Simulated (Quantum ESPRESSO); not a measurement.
# Calculated records

Some values are withheld and marked by numbers in brackets.

### How Na3BrO (Pm-3m) screens a charge (Quantum ESPRESSO)

Symmetry: Pm-3m, No. 221, cubic system. The conventional cell has a = 4.555 Å, b = 4.555 Å, c = 4.555 Å, α = 90.00°, β = 90.00°, γ = 90.00°. Na has 2 O at 2.28 Å and 8 Na at 3.22 Å and 4 Br at 3.22 Å nearest. Nearest to Br lie 12 Na at 3.22 Å. O has 6 Na at 2.28 Å nearest. Farther neighbours and most contacts between anions are not listed.

- method: Quantum ESPRESSO plane-wave DFT, PBEsol, GBRV 1.5 PBEsol potentials; DFPT dielectric tensors, Born charges and zone-centre modes of the host (and 1 further level or step)
- program: Quantum ESPRESSO 7.5
- settings of one run: pp set GBRV 1.5 PBEsol, k points 6x6x6 Gamma-centred, cutoff 544.228 eV, 24 bands, valence Br: 7.0, O: 6.0, Na: 9.0 e, potential kinds Br: us, O: us, Na: us, cell from relaxed with Quantum ESPRESSO at this level in an earlier run
- cost: 2 runs, 14 min in all on 4 MPI ranks of Intel Xeon Platinum 8175M at 2.50GHz (Skylake/Cascade Lake), shared host (the runs of this entry)
- electronic dielectric constant, mean: [1]
- static dielectric constant, mean: 9.76
- lowest optical mode: 85 cm⁻¹
- highest optical mode without the long-range field: 372 cm⁻¹

**Question.** What are the withheld values?

[1] electronic dielectric constant, mean (Na3BrO (Pm-3m)): 3.26. The electrons alone screen by 3.26 on average and the ions raise this to 9.76, so the ions give 67 % of the static constant.

[Hosts, paths, dates, database ids (printed as entryN), source tags and the programs' standing remarks are cut or masked in the printed files.]
